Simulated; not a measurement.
# YSi2 with a Si vacancy: unfolded bands, part 3 of 3

How much of the parent's band structure survives the defect in YSi2 with a Si vacancy?

DFT, PBEsol, plane-wave PAW, default files, scalar-relativistic.

So far. Step 2 (The host crystal): Forces of up to 0.13 eV/Å remain, so this geometry is not at rest at this level. At -2.3 GPa the cell is away from the equilibrium volume of this level: left free, it would shrink.

### Step 4. Unfolding onto the small cell (continued)

The intensity has structure finer than the step of the table below, so its rows give means over 1 eV, whole bins alone (the curve runs from -24.5 to 1.38 eV). Peaks (eV: height): Y L-beta2 -1.7: 100.0; Si K-beta -3.7: 99.9; Si K-beta, E along x -2.3: 117; Si K-beta, E along y -2.3: 116; Si K-beta, E along z -4.3: 102.

Shapes are the site's partial DOS without matrix elements, which overweights lines from ligand s bands. Table of intensity by emission energy less the core level's binding energy, zero at the Fermi level; means over each step; values in % of the unpolarised maximum:

```
emission energy less the core level's binding energy (eV)  Y L-beta2  Si K-beta  Si K-beta, E along x  Si K-beta, E along y  Si K-beta, E along z  Si L2,3
                                                      -24      0.602      0.603                 0.634                 0.634                 0.541  0.00774
                                                      -23       1.17       5.70                  6.05                  6.05                  4.99     2.29
                                                      -22       1.06       3.19                  3.41                  3.43                  2.74    0.466
                                                      -21      0.668      0.472                 0.492                 0.493                 0.431  0.00780
                                                      -20      0.616      0.284                 0.288                 0.288                 0.275  0.00721
                                                      -19      0.658      0.253                 0.251                 0.252                 0.255  0.00815
                                                      -18      0.744      0.262                 0.257                 0.257                 0.272  0.00987
                                                      -17      0.869      0.293                 0.283                 0.283                 0.312   0.0125
                                                      -16       1.05      0.345                 0.329                 0.329                 0.376   0.0167
                                                      -15       1.31      0.424                 0.398                 0.398                 0.476   0.0238
                                                      -14       1.71      0.554                 0.509                 0.509                 0.642   0.0377
                                                      -13       2.45      0.800                 0.714                 0.713                 0.971   0.0738
                                                      -12       4.18       1.66                  1.40                  1.40                  2.18     4.21
                                                      -11       8.93       6.57                  5.20                  5.19                  9.33     51.2
                                                      -10       15.9       14.2                  11.0                  11.0                  20.7     81.2
                                                       -9       18.9       16.5                  13.0                  13.0                  23.5     53.2
                                                       -8       19.1       20.0                  14.7                  14.6                  30.8     46.3
                                                       -7       18.5       20.3                  15.7                  15.8                  29.5     28.4
                                                       -6       21.4       31.6                  25.2                  25.1                  44.5     28.4
                                                       -5       30.8       54.4                  49.5                  49.3                  64.3     12.7
                                                       -4       49.1       95.8                  96.4                  96.5                  94.5     11.8
                                                       -3       71.6       87.5                   105                   105                  52.2     9.13
                                                       -2       96.5       79.3                   102                   102                  33.1     10.2
                                                       -1       88.3       43.7                  50.5                  50.9                  29.4     13.0
                                                        0       51.9       21.3                  21.6                  22.5                  18.6     15.3
```

Sums over each group's atoms; left-over states aren't shared out by site. Site centres, by row:

```
group  element  shell  occupied states  centre of occupied part (eV)  centre up to the window's top (eV)
    Y        Y     5s             3.07                        -6.926                              -3.585
    Y        Y     4p            46.87                        -22.61                              -22.61
    Y        Y     4d            18.71                        -3.179                             -0.8842
   Si       Si     3s            18.43                        -7.833                               -6.29
   Si       Si     3p            42.82                        -4.333                              -3.287
```

Shapes are the site's partial DOS without matrix elements, which overweights lines from ligand s bands. Emission peaks, by row:

```
                line  energy (eV)  height (%)
           Y L-beta2        -1.75         100
           Si K-beta       -22.65       10.66
           Si K-beta         -9.4        16.7
           Si K-beta           -8       21.17
           Si K-beta         -5.9       34.59
           Si K-beta         -3.7         100
           Si K-beta        -2.35       89.75
Si K-beta, E along x       -22.65       11.33
Si K-beta, E along x        -9.25       13.17
Si K-beta, E along x           -8        15.3
Si K-beta, E along x         -3.5         107
Si K-beta, E along x         -2.3       117.4
Si K-beta, E along y       -22.65       11.36
Si K-beta, E along y        -9.25       13.14
Si K-beta, E along y           -8       15.18
Si K-beta, E along y         -3.5       107.6
Si K-beta, E along y         -2.3       116.4
Si K-beta, E along z       -22.65       9.271
Si K-beta, E along z         -9.5       24.25
Si K-beta, E along z        -7.95       33.05
Si K-beta, E along z        -5.95        49.1
Si K-beta, E along z        -4.35       102.7
Si K-beta, E along z         -0.5       29.12
             Si L2,3       -10.35         100
             Si L2,3         -9.7       77.02
             Si L2,3         -8.6       59.17
             Si L2,3        -8.05       57.33
             Si L2,3         -6.9       30.97
             Si L2,3           -6       34.14
             Si L2,3        -4.25       13.53
             Si L2,3        -0.25       29.94
```

The spectra weight each projected shell by its atomic cross section (Dirac–Hartree–Slater) and angular factor, for linear light with the analyser at 30° from the polarisation. Broadening, on top of any smearing of the DOS itself: a Gaussian of 0.3 eV and a Lorentzian of 0.1 eV plus 0 times the binding energy (full widths), Fermi edge at 20 K. Curves are cut 10 eV under the photon energy, above any shell that the free atom's threshold puts out of reach, or at the lower edge of the window: 11.2 eV at 21.2 eV, 24.6 eV at 60 eV, 24.6 eV at 600 eV, 24.6 eV at 1486.7 eV and 24.6 eV at 5950 eV. A star in tables and legends marks shells that hold the states left over by the projection (0.8 % of the filled ones), a stand-in for orbitals that the files don't project on. Dipole terms alone, which is rough above 3 keV; no background, satellites or final-state effects.

Share of each shell in the spectrum's area (%), by photon energy:

```
shell  21.2 eV  60 eV  600 eV  1486.7 eV  5950 eV
Si 3s      4.1   19.7    10.4        9.3     10.1
Si 3p      7.3   33.4     7.2        2.6      0.6
 Y 4p      0.0   40.9    70.8       82.0     86.5
 Y 4d     88.1    5.4    11.0        5.4      1.3
```

The largest force component on a free atom is 0.031 eV/Å, a little over the usual target of 0.03 eV/Å. At the Fermi level the DOS is 10.35 states/eV a cell, and on the broadened curves Si 3p holds 38 % of the total there.

### Step 5. Summary of results

```yaml
least_gap_of_the_main_run_on_its_meshes_and_path: under 0.05 eV or none
weight_of_the_stored_levels_near_the_edges_6_ev_each_way_at_most_held_by_levels_of_under_half_a_state: 55 %, in 26.4 levels a point
strongest_listed_peak_within_13_ev_of_the_zero_at_1486p7_ev: 10.3 eV binding, mostly Si 3s
strongest_listed_peak_within_13_ev_of_the_zero_at_21p2_ev: 2.0 eV binding, mostly Y 4d
y_4d_centre_of_the_filled_part: -3.18 eV (2.3 states an atom)
```

In words: In YSi2 with a Si vacancy, 11 % of the unfolded weight of the stored levels near the edges (6 eV each way at most) lies in levels of weight 0.8 or more, which follow one band of the small cell, and 55 % in levels under 0.5 (counting the strongest levels, 40 or so a point); close or degenerate levels can share a band's weight without a visible splitting, and the cell has no clear gap on its mesh. At 21.2 eV the valence spectrum has its highest listed peaks within 10.8 eV at 1.4 eV (Y 4d), 2.0 eV (Y 4d) and 3.5 eV (Y 4d). At 1486.7 eV the valence spectrum has its highest listed peaks within 13 eV at 0.3 eV (Y 4d), 1.4 eV (Y 4d), 2.1 eV (Y 4d), 9.7 eV (Si 3s) and 10.3 eV (Si 3s), and the deeper Y 4p line at 22.6 eV is higher still (without the spin–orbit splitting that a measurement shows). The shell named is the one with most of the intensity, cross sections included, not always the one with most states there. The structure comes from a computed Materials Project entry, not from a measurement. Point labels of the unfolded spectra are those of the small cell's ideal zone; band tables of other cells use their own zones, and a strained cell shifts the points a little. One cell of 23 atoms and one direction of each star were sampled; over many such cells the split levels would merge into broadened bands.

Wall times of the underlying runs (PBEsol, cutoff 420 eV), all on 2 threads of Arm Neoverse V2, shared host:

| run | formula | atoms | k-mesh | wall time |
| --- | --- | --- | --- | --- |
| SCF | YSi2 | 6 | 6×6×4 | 3.3 s |
| relaxation of atoms | Y8Si15 | 23 | 4×4×4 | 3.6 min |
| SCF, states at listed k-points and DOS | Y8Si15 | 23 | 4×4×4 | 4.3 min |

[Logs are printed without paths, hosts, clocks, repeated set-up lines and the standing remarks that a program may print on its own settings, such as how far it seeks lower states.]

[Hosts, paths, dates, database ids (printed as entryN), source tags and the programs' standing remarks are cut or masked in the printed files.]

[Maps of the electrostatic potential energy from the program leave out the sawtooth potential of an applied field or a dipole correction, so their vacuum need not be flat; work functions include it.]
